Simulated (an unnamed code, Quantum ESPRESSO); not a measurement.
# ZrS2 (P-3m1): Raman and infrared activity, part 3 of 3

Which lines does ZrS2 (P-3m1) show in Raman and infrared spectra?

Quantum ESPRESSO 8.0 development, patched; DFT LDA, scalar-relativistic, plane waves, PseudoDojo norm-conserving pseudopotentials.

So far, highest mode moved by the LO-TO term (cm⁻¹): step 9 (modes along a direction of q (1 0 0)) 323; step 10 (q direction 0×0×1) 347. The relaxed cell has a = 3.596, c = 5.652 Å (conventional setting).

**11. Modes along a direction of q (1 1 1)**

The input, dynmat.in:

```
&input
   fildyn = 'g.dyn'
   asr = 'crystal'
   fileig = 'dynmat.eig'
   q(1) = 1.0
   q(2) = 1.0
   q(3) = 1.0
/
```

Launch:

```console
> dynmat.x -in dynmat.in > dynmat.out
```

The program printed:

```text
[banners, grids, parts of the stress and lines that vanish by symmetry left out]
[banner, memory and clock lines left out]
Program DYNMAT v.8.0dev

     Reading Dynamical Matrix from file g.dyn
     ...Force constants read
     ...epsilon and Z* read
     ...Raman cross sections read
     Acoustic Sum Rule: || Z*(ASR) - Z*(orig)|| =    6.871321E-02
     Acoustic Sum Rule: ||dyn(ASR) - dyn(orig)||=    7.795165E-06

     Polarizability (A^3 units)
     multiply by 0.216690 for Clausius-Mossotti correction (not under assume_isolated = 'mt')
        65.556251   -0.000000   -0.000000
         0.000000   65.556251    0.000000
        -0.000000   -0.000000   32.755643

     IR activities are in (D/A)^2/amu units
     Raman activities are in A^4/amu units
     multiply Raman by 0.002205 for Clausius-Mossotti correction (not under assume_isolated = 'mt')

# mode   [cm-1]    [THz]      IR          Raman   depol.fact
    1     -0.00   -0.0000    0.0000         0.0000    0.7500
    2     -0.00   -0.0000    0.0000         0.0000    0.0930
[...]
8    321.02    9.6241    0.0000      3481.8650    0.0129
    9    340.22   10.1996    8.5828         0.0000    0.0182

[end of the log left out, with the tail of the file of modes that dynmat.x writes under the same name]
```

This step gave:

```yaml
highest_mode_moved_by_the_lo_to_term: 340.2 cm⁻¹
```

Zone-centre frequencies as printed; negative means imaginary. Modes:

| mode | frequency (cm⁻¹) |
| --- | --- |
| 1 | 0 |
| 2 | 0 |
| 3 | 0 |
| 4 | 163.9 |
| 5 | 255.3 |
| 6 | 255.3 |
| 7 | 285.8 |
| 8 | 321 |
| 9 | 340.2 |

The field moves 2 modes; the highest of them now lies at 340 cm⁻¹, where the highest that moved away lay at 326.

**12. A second program**

A second program on the same cell, potentials, cutoff and meshes tests the implementation of the phonon response, not its convergence. Its field response is summed in its own way. Its k mesh is centred on Γ.

This step: DFT LDA, scalar-relativistic, plane waves, PseudoDojo norm-conserving pseudopotentials (unnamed code).

The input, input.yaml:

```yaml
crystal:
  lattice:
    - [3.5959300044, 0.0, 0.0]
    - [-1.7979650022, 3.114166734, 0.0]
    - [0.0, 0.0, 5.6521698883]
  atoms:
    - { symbol: Zr, position: [0.0, 0.0, 0.0] }
    - { symbol: S, position: [0.6666666667, 0.3333333333, 0.7431057266] }
    - { symbol: S, position: [0.3333333333, 0.6666666667, 0.2568942734] }
kpoints:
  mp_grid: { grid: [9, 9, 6] }
hamiltonian:
  xc: lda
  pseudopotentials: { kind: nc, accuracy: standard }
scf:
  occupations: { method: fixed }
output:
  eigenvalues: true
basis:
  ecutwfc: 952.399
phonons:
  method: dfpt
  dielectric: true
  rigid_motions: translations
  raman: true
```

Launch:

```console
> dft run input.yaml --threads 8 --pin off --max-ram 16384MiB --backend cpu --events-out ev --progress --plain --runs-dir out
```

The program printed:

```text
Engine: dft, x86_64-unknown-linux-gnu
Pseudopotentials: kind: nc
Pseudopotential: Zr, nc, valence charge 12, recommended cutoff 952.398519 eV (normal), Zr.nc.paw (PseudoDojo's, or run here from an input of PseudoDojo's; its table is named by hamiltonian.pseudopotentials.accuracy)
Pseudopotential: S, nc, valence charge 6, recommended cutoff 734.707429 eV (normal), S.nc.paw (PseudoDojo's, or run here from an input of PseudoDojo's; its table is named by hamiltonian.pseudopotentials.accuracy)
Functional definition: SPW92
  exchange = slater_x
  correlation = pw_c
Crystal: 3 atoms, lattice volume = 63.295 Å³
Basis set: ecut = 952.399 eV, 4187 PW (Γ), exchange–correlation on 80×80×120 points (8 copies of the dense FFT grid, shifted against one another)
Bands: 16, of which v1, the nominal top of the filled ones, is band 12 counted from 1 (11 counted from 0)
Symmetry: 12 space group operations
k-points: 140 of 486 (irreducible under 2 space group operations, time reversal used)
Non-local potential: Zr, projectors of the file, l = 0: 2, l = 1: 2, l = 2: 2
Non-local potential: S, projectors of the file, l = 0: 2, l = 1: 2, l = 2: 2
Initial density: superposition of atomic densities (chi_scale 0.1, normalization cell, long waves kept (reshape's long-wave potential 0.04 eV rms))
Initial wavefunctions: pseudopotential atomic-orbital guess
Functional: x = slater, c = lda
SCF iter   1: F=—  HF=-1987.191166 eV  |F-HF|=—  |Δ(HF+E_count)|=         —  Δρ=5.49e-2  dr2=6.69e0  ethr=3.10e-3  ⟨swp⟩=5.4  Hψ=11016  notcnv=0  defer=271
preconditioner: auto → Resta (q_TF=auto, 2.321 Å⁻¹)  ε∞=7.2  [insulator: Δε(μ)=0.166 eV  Ē_g=7.503 eV  n_scr=22 (ndim 8)  ℏωp=18.7 eV  f_vac=0.000  ε∞_Penn≈7.2]
SCF iter   2: F=—  HF=-1985.965790 eV  |F-HF|=—  |Δ(HF+E_count)|=    1.23e0  Δρ=2.24e-2  dr2=7.29e-1  ethr=3.10e-3  ⟨swp⟩=3.3  Hψ=4931  notcnv=0  defer=242
SCF iter   3: F=—  HF=-1985.774620 eV  |F-HF|=—  |Δ(HF+E_count)|=   1.91e-1  Δρ=9.06e-3  dr2=1.15e-1  ethr=3.04e-3  ⟨swp⟩=2.0  Hψ=3237  notcnv=0  defer=241
SCF iter   4: F=—  HF=-1985.746295 eV  |F-HF|=—  |Δ(HF+E_count)|=   2.83e-2  Δρ=2.71e-3  dr2=6.05e-3  ethr=4.79e-4  ⟨swp⟩=2.0  Hψ=3354  notcnv=0  defer=276
SCF iter   5: F=—  HF=-1985.745712 eV  |F-HF|=—  |Δ(HF+E_count)|=   5.83e-4  Δρ=5.35e-4  dr2=1.96e-4  ethr=2.52e-5  ⟨swp⟩=2.4  Hψ=3427  notcnv=0  defer=276
SCF iter   6: F=—  HF=-1985.745797 eV  |F-HF|=—  |Δ(HF+E_count)|=   8.54e-5  Δρ=1.16e-4  dr2=7.03e-6  ethr=8.17e-7  ⟨swp⟩=2.6  Hψ=3939  notcnv=0  defer=276
SCF iter   7: F=—  HF=-1985.745804 eV  |F-HF|=—  |Δ(HF+E_count)|=   6.39e-6  Δρ=2.37e-5  dr2=4.25e-7  ethr=2.93e-8  ⟨swp⟩=2.4  Hψ=3564  notcnv=0  defer=172
SCF iter   8: F=—  HF=-1985.745845 eV  |F-HF|=—  |Δ(HF+E_count)|=   4.15e-5  Δρ=4.64e-6  dr2=1.14e-8  ethr=1.77e-9  ⟨swp⟩=2.4  Hψ=3038  notcnv=0  defer=117
SCF iter   9: F=—  HF=-1985.745845 eV  |F-HF|=—  |Δ(HF+E_count)|=   3.41e-9  Δρ=1.11e-6  dr2=7.05e-10  ethr=4.76e-11  ⟨swp⟩=2.5  Hψ=3552  notcnv=0  defer=117
SCF iter  10: F=-1985.745845 eV  HF=-1985.745845 eV  |F-HF|=9.09e-13  |Δ(HF+E_count)|=  9.66e-11  Δρ=1.19e-7  dr2=5.99e-12  ethr=1.00e-12  ⟨swp⟩=12.9  Hψ=17789  notcnv=0
SCF 1 converged in 10 iterations: F = -1985.745845 eV  dr2 = 5.99e-12
NSCF: frozen V_eff on 27 k-points
DFPT response loops at Γ: preconditioner auto → Resta (q_TF=auto, 2.321 Å⁻¹)  ε∞=10.9 (no band partly filled); β = 1.00, the filter's whole step (`scf.mixing.beta` (0.50) is not read by the response loops at its default; to damp them type it under 1.00, their step now; it binds the ground state too); Broyden in place of MSR1
── the response to a field inside a basis, on 12×12×8 k-points: an SCF that follows is theirs, and a resumed run solves both again ──
Bands: 13, of which v1, the nominal top of the filled ones, is band 12 counted from 1 (11 counted from 0)
k-points: 312
Initial density: handed on by an earlier stage of this run
Initial wavefunctions: pseudopotential atomic-orbital guess (no wavefunctions were taken with the density)
Eigensolver: Dense (312 Hₖ)
SCF iter   1: F=—  HF=-1985.743945 eV  |F-HF|=—  |Δ(HF+E_count)|=         —  Δρ=1.06e-4  dr2=5.89e-6  ethr=1.00e-1
preconditioner: auto → Resta (q_TF=auto, 2.321 Å⁻¹)  ε∞=9.7  [insulator: Δε(μ)=0.584 eV  Ē_g=6.323 eV  n_scr=22 (ndim 8)  ℏωp=18.7 eV  f_vac=0.004  ε∞_Penn≈9.7]
SCF iter   2: F=—  HF=-1985.743944 eV  |F-HF|=—  |Δ(HF+E_count)|=   8.26e-7  Δρ=4.93e-5  dr2=4.86e-7  ethr=2.45e-8
SCF iter   3: F=—  HF=-1985.743944 eV  |F-HF|=—  |Δ(HF+E_count)|=   6.24e-8  Δρ=1.67e-5  dr2=6.01e-8  ethr=2.03e-9
SCF iter   4: F=—  HF=-1985.743944 eV  |F-HF|=—  |Δ(HF+E_count)|=   1.40e-8  Δρ=1.51e-6  dr2=1.08e-9  ethr=2.50e-10
SCF iter   5: F=-1985.743944 eV  HF=-1985.743944 eV  |F-HF|=7.73e-12  |Δ(HF+E_count)|=  1.93e-10  Δρ=2.57e-7  dr2=4.15e-11  ethr=4.49e-12
SCF 1 converged in 5 iterations: F = -1985.743944 eV  dr2 = 4.15e-11
DFPT response loops at Γ: preconditioner auto → Resta (q_TF=auto, 2.321 Å⁻¹)  ε∞=10.1 (no band partly filled); β = 1.00, the filter's whole step (`scf.mixing.beta` (0.50) is not read by the response loops at its default; to damp them type it under 1.00, their step now; it binds the ground state too); Broyden in place of MSR1
DFPT response loops at Γ: mixed as the last ones told, above
WARN: field response: ε∞ stands inside a basis, on 12×12×8 points; the force constants stand on the 9×9×6 k-mesh, whose period is 12.52 times the interband length at k = (0.0000, 0.0000, 0.1667), direct gap 1.575 eV, under 14: take them and everything formed from them as unconverged, and compare with a denser kpoints.mp_grid
SCF converged after 10 iterations
Free energy (F): -1985.745845 eV
Harris-Foulkes:  -1985.745845 eV  (|F-HF|=9.09e-13)
Internal energy: -1985.745845 eV  (E = F + TS)
E sigma→0 (E₀):  -1985.745845 eV
Fermi energy:    8.122287 eV
--- Per-component energies (eV) ---
  E_band       = -145.448564
  E_kinetic    = 601.154455
  E_local      = -1393.046231  (includes V_loc(G=0)·N_el)
  E_nonlocal   = 227.637202
  E_hartree    = 405.538753
  E_xc         = -444.828881
  E_vxc        = -392.271495  (∫ρ·V_xc dr)
  E_ewald      = -1382.201142
  E_smearing   = -0.000000  (= −TS)
  E_closure    = 0.000000  (closes the sum)
  Σ components = -1985.745845   (vs F -1985.745845, Δ=0.00e0)
--- Band table (eV; the first three rows and the last of 140) ---
  k-point 0: bands = [... 8 lower, 5.0247, 7.8829, 7.8829, 8.1223, 9.4126, 9.4126, 10.0984, 12.7578]
  k-point 1: bands = [... 8 lower, 5.0407, 7.5535, 7.8230, 7.8230, 9.3977, 9.3977, 10.3118, 12.9010]
  k-point 2: bands = [... 8 lower, 5.0739, 6.4848, 7.7071, 7.7071, 9.3668, 9.3668, 10.5153, 13.2080]
  k-point 139: bands = [... 8 lower, 5.5771, 5.5790, 6.0138, 6.7952, 9.9601, 10.0961, 11.5039, 12.7926]
--- Phonons (Γ-DFPT): 4 representative perturbations + reference, on 140 of 486 k-points (Σ response iterations 12) ---
  k mesh reduced under 2 symmetry operations, with k and −k counted as one. Each operation leaves every solved perturbation unchanged. A smaller set is not considered because the run solves the response to a homogeneous field
  ASR residual: 1.203e-4 → 0.000e0 eV/Å²; symmetrization residual: 1.231e-5 eV/Å²
  ASR residual per site (eV/Å²): 1.20e-4 6.54e-5 6.54e-5
  Γ frequencies (cm⁻¹): 0.00 0.00 0.00 163.87 163.87 255.35 255.35 321.02 326.22
  ε∞ (high-frequency dielectric tensor):
       13.170783    -0.000000     0.000000
       -0.000000    13.170783     0.000000
        0.000000     0.000000     7.479135
  ε⁰ (static dielectric tensor: ions relaxed, cell fixed):
       51.480957     0.000000    -0.000000
        0.000000    51.480957     0.000000
       -0.000000     0.000000     8.437899
  ε⁰ − ε∞ (ionic part):
       38.310173     0.000000    -0.000000
        0.000000    38.310173     0.000000
       -0.000000     0.000000     0.958764
  softest optical mode at Γ: 163.87 cm⁻¹; the repairs (sum rule, projections) moved no ω² at Γ by more than (1.22 cm⁻¹)²
  Born effective charges Z* (e; rows j = field, columns β = displacement):
    site 0:
         7.05901    0.00000   -0.00000
         0.00000    7.05901   -0.00000
        -0.00000   -0.00000    2.22304
    site 1:
        -3.52950   -0.00000    0.00000
        -0.00000   -3.52950    0.00000
         0.00000    0.00000   -1.11152
    site 2:
        -3.52950   -0.00000   -0.00000
        -0.00000   -3.52950    0.00000
         0.00000    0.00000   -1.11152
  Z* charge neutrality: 7.948e-4 e pre-enforcement
  solved inside a basis spanned on kpoints, on 12×12×8 k-points transformed towards the longest dipole: ε∞ is read to err by 5.2e-2, Z* by 5.1e-2 e (field_mesh: kpoints solves on kpoints); Z* is corrected for what the basis lacks
  Raman tensors (in the event stream and the table raman_tensors.tsv): an entry may err by 2.6e-1 Å², one of the second-order susceptibility by 4.5e-19 pm/V (basis, points and sum rule); their sum over the sites missed zero by 1.421e-14 Å² ahead of its enforcement
  optical modes at Γ without the LO–TO term, one row a degenerate level:
      ω (cm⁻¹)  modes    IR ((D/Å)²/amu)  static Raman (Å⁴/amu)  depolarisation
        163.87      2            61.0626                 0.0000               —
        255.35      2             0.0000               182.7759           0.750
        321.02      1             0.0000              3832.1535           0.007
        326.22      1             3.0280                 0.0000               —
  optical modes at Γ + LO–TO along q̂ = [1.0000, 0.0000, 0.0000]:
      ω (cm⁻¹)  modes    IR ((D/Å)²/amu)  static Raman (Å⁴/amu)  depolarisation
        163.87      1            30.5313                 0.0000               —
        255.35      2             0.0000               182.7759           0.750
        321.02      1             0.0000              3832.1535           0.007
        323.99      1            30.5313                 0.0000               —
        326.22      1             3.0280                 0.0000               —
  optical modes at Γ + LO–TO along q̂ = [0.0000, 1.0000, 0.0000]:
      ω (cm⁻¹)  modes    IR ((D/Å)²/amu)  static Raman (Å⁴/amu)  depolarisation
        163.87      1            30.5313                 0.0000               —
        255.35      2             0.0000               182.7759           0.750
        321.02      1             0.0000              3832.1535           0.007
        323.99      1            30.5313                 0.0000               —
        326.22      1             3.0280                 0.0000               —
  optical modes at Γ + LO–TO along q̂ = [0.0000, 0.0000, 1.0000]:
      ω (cm⁻¹)  modes    IR ((D/Å)²/amu)  static Raman (Å⁴/amu)  depolarisation
        163.87      2            61.0626                 0.0000               —
        255.35      2             0.0000               182.7759           0.750
        321.02      1             0.0000              3832.1535           0.007
        346.50      1             3.0280                 0.0000               —
```

It took 5.8 min on 8 threads; peak memory 3.3 GiB.

Read from the output:

```yaml
sum_rule_residual_before_enforcement: 1.20e-4 eV/Å²
miss_of_the_charge_sum_rule: 7.95e-4 e
estimated_error_of_the_dielectric_tensor: 0.05206
estimated_error_of_the_born_charges: 0.05066 e
mean_high_frequency_dielectric_constant: 11.27
largest_born_charge_in_size_third_of_the_trace: 5.447 e
mean_static_dielectric_constant: 37.13
highest_mode_moved_by_the_lo_to_term: 346.5 cm⁻¹
```

Transverse modes. Infrared lines, with heights relative to the strongest:

```csv
position (cm⁻¹),label,"IR intensity ((D/Å)²/amu), degenerate modes summed, relative"
164,Eu,100
255,Eg,0.0
321,A1g,0.0
326,A2u,5.0
```

Activity x (w_L - w)^4 (n + 1)/w, 532 nm, 300 K. Lines of the Raman spectrum (strongest = 100):

| position (cm⁻¹) | label | Stokes intensity, strongest 100 |
| --- | --- | --- |
| 164 | Eu | 0.0 |
| 255 | Eg | 6.8 |
| 321 | A1g | 100 |
| 326 | A2u | 0.0 |

The log warns that the force constants on this k mesh are to be taken as unconverged.

**13. The two compared: QE PseudoDojo and the unnamed code, PseudoDojo**

Worked out from the results:

```
root-mean-square difference : 0.01 cm⁻¹
largest difference          : 0.01 cm⁻¹
```

Frequencies side by side, by row:

```csv
q (reciprocal lattice),mode,QE PseudoDojo (cm⁻¹),"unnamed code, PseudoDojo (cm⁻¹)"
0 0 0,1,0,0
0 0 0,2,0,0
0 0 0,3,0,0
0 0 0,4,163.9,163.9
0 0 0,5,163.9,163.9
0 0 0,6,255.3,255.3
0 0 0,7,255.3,255.3
0 0 0,8,321,321
0 0 0,9,326.2,326.2
```

The two runs side by side. Further quantities:

| quantity | QE PseudoDojo | unnamed code, PseudoDojo |
| --- | --- | --- |
| mean ε∞ | 11.85 | 11.27 |
| largest Born charge in size (e; the first before, the second after the charge sum rule) | 5.567 | 5.447 |
| summed IR intensity ((D/Å)²/amu) | 67.68 | 64.09 |
| summed Raman activity (Å⁴/amu) | 3663 | 4015 |

At the zone centre the largest difference (acoustic modes at Γ apart) is 0.003 % of the highest mode; the summed Raman activity differs by 8.8 %.

**14. Results**

| Item | Value |
| --- | --- |
| space group after relaxation | P-3m1 |
| volume per atom | 21.1 Å³ |
| gap on the k-mesh | 0.506 eV |
| highest optical zone-centre mode (no LO-TO term) | 326.2 cm⁻¹ |
| lowest optical zone-centre mode | 163.9 cm⁻¹ |
| highest mode moved by the LO-TO term (probably not converged in the k mesh) | 346.6 cm⁻¹ |
| mean high-frequency dielectric constant (probably not converged in the k mesh) | 11.8 |
| largest Born charge in size (third of the trace) (probably not converged in the k mesh) | 5.57 e |
| mean static dielectric constant (probably not converged in the k mesh) | 39.2 |
| imaginary optical modes at the zone centre (no q mesh in this session) | none |
| largest difference from the unnamed code, PseudoDojo | 0.01 cm⁻¹ |

**Reading.** The largest Raman activity of ZrS2 (P-3m1) lies at 321 cm⁻¹ and the strongest infrared line at 164 cm⁻¹ (transverse modes). At the LDA level the optical modes of ZrS2 (P-3m1) at the zone centre (no LO-TO term) run from 164 to 326 cm⁻¹. Along the directions run, the highest mode that the macroscopic field moves lies at 347 cm⁻¹. Lattice motion raises the mean dielectric constant from 11.84 to 39.20. The Born charges miss their sum rule by 0.084 e, a sign that the k mesh or the cutoff is short for the field response. The Raman intensities rest on static tensors of the transverse modes; green light lies near or above this gap, where resonance changes them. ε∞, the Born charges and what follows from them are probably not converged in the k mesh. Of the 6 optical modes, 3 are infrared active alone and 3 are Raman active alone; inversion symmetry keeps the two sets apart. QE PseudoDojo and the unnamed code, PseudoDojo agree to 0.01 cm⁻¹ (0.003 % of the highest mode compared) on all solved modes but the acoustic ones at Γ, without the LO-TO term. The mean ε∞ is 11.85 against 11.27: the first is summed on the ground state's k mesh, while the unnamed code refines the mesh of its field response. These are harmonic frequencies at zero temperature: anharmonic shifts and linewidths and thermal expansion are left out. The unnamed code's log warns that force constants on this k mesh are to be taken as unconverged, an error that the frequencies of both programs share. The build is a development version in which the Raman tensors of release 7.5 are mended; dynmat.x leaves out the electro-optic term of LO lines. The structure comes from a database and need not be the phase that is stable at ambient conditions.

Calculation against experiment:

| quantity | measured | LDA PseudoDojo norm-conserving, Quantum ESPRESSO |
| --- | --- | --- |
| lattice constant a (Å) | 3.663 | 3.596 (-1.8 %) |
| lattice constant c (Å) | 5.821 | 5.652 (-2.9 %) |
| band gap (gap on the k-mesh) (eV) | 1.68 | 0.51 (-1.17 eV) |
| Raman mode, Eg in-plane (cm⁻¹) | 248.8 | 255 (+2.6 %) |
| Raman mode, A1g out-of-plane (cm⁻¹) | 332.7 | 321 (-3.5 %) |

Measured values from arxiv:2212.01429 (2022), arxiv:2210.12074 (2022) and pmc:11193816 (2024).

How well it matches: The lattice constant a is off by -1.8 %: a clear miss. The lattice constant c is off by -2.9 %: a clear miss. The band gap is off by -1.17 eV. Local and semilocal functionals usually give gaps below the measured ones. The computed gap is read on a k-mesh, which can miss the band edges. Zero-point and thermal motion shift the measured gap. The Raman mode is off by +2.6 %: good agreement. The Raman mode is off by -3.5 %: fair agreement. The grades are ours: good and fair within 0.7 and 1.5 % for the lattice constant a, 0.8 and 2 % for the lattice constant c and 3 and 7 % for the Raman mode. Zero-point motion and thermal expansion are not in the computed lattice constants and Raman mode. Limits of convergence are named above.

[Host names and launcher messages were left out of these logs when they were recorded.]

[Logs are printed without paths, hosts, clocks, repeated set-up lines and the standing remarks that a program may print on its own settings, such as how far it seeks lower states.]

[Hosts, paths, dates, database ids (printed as entryN), source tags and the programs' standing remarks are cut or masked in the printed files.]
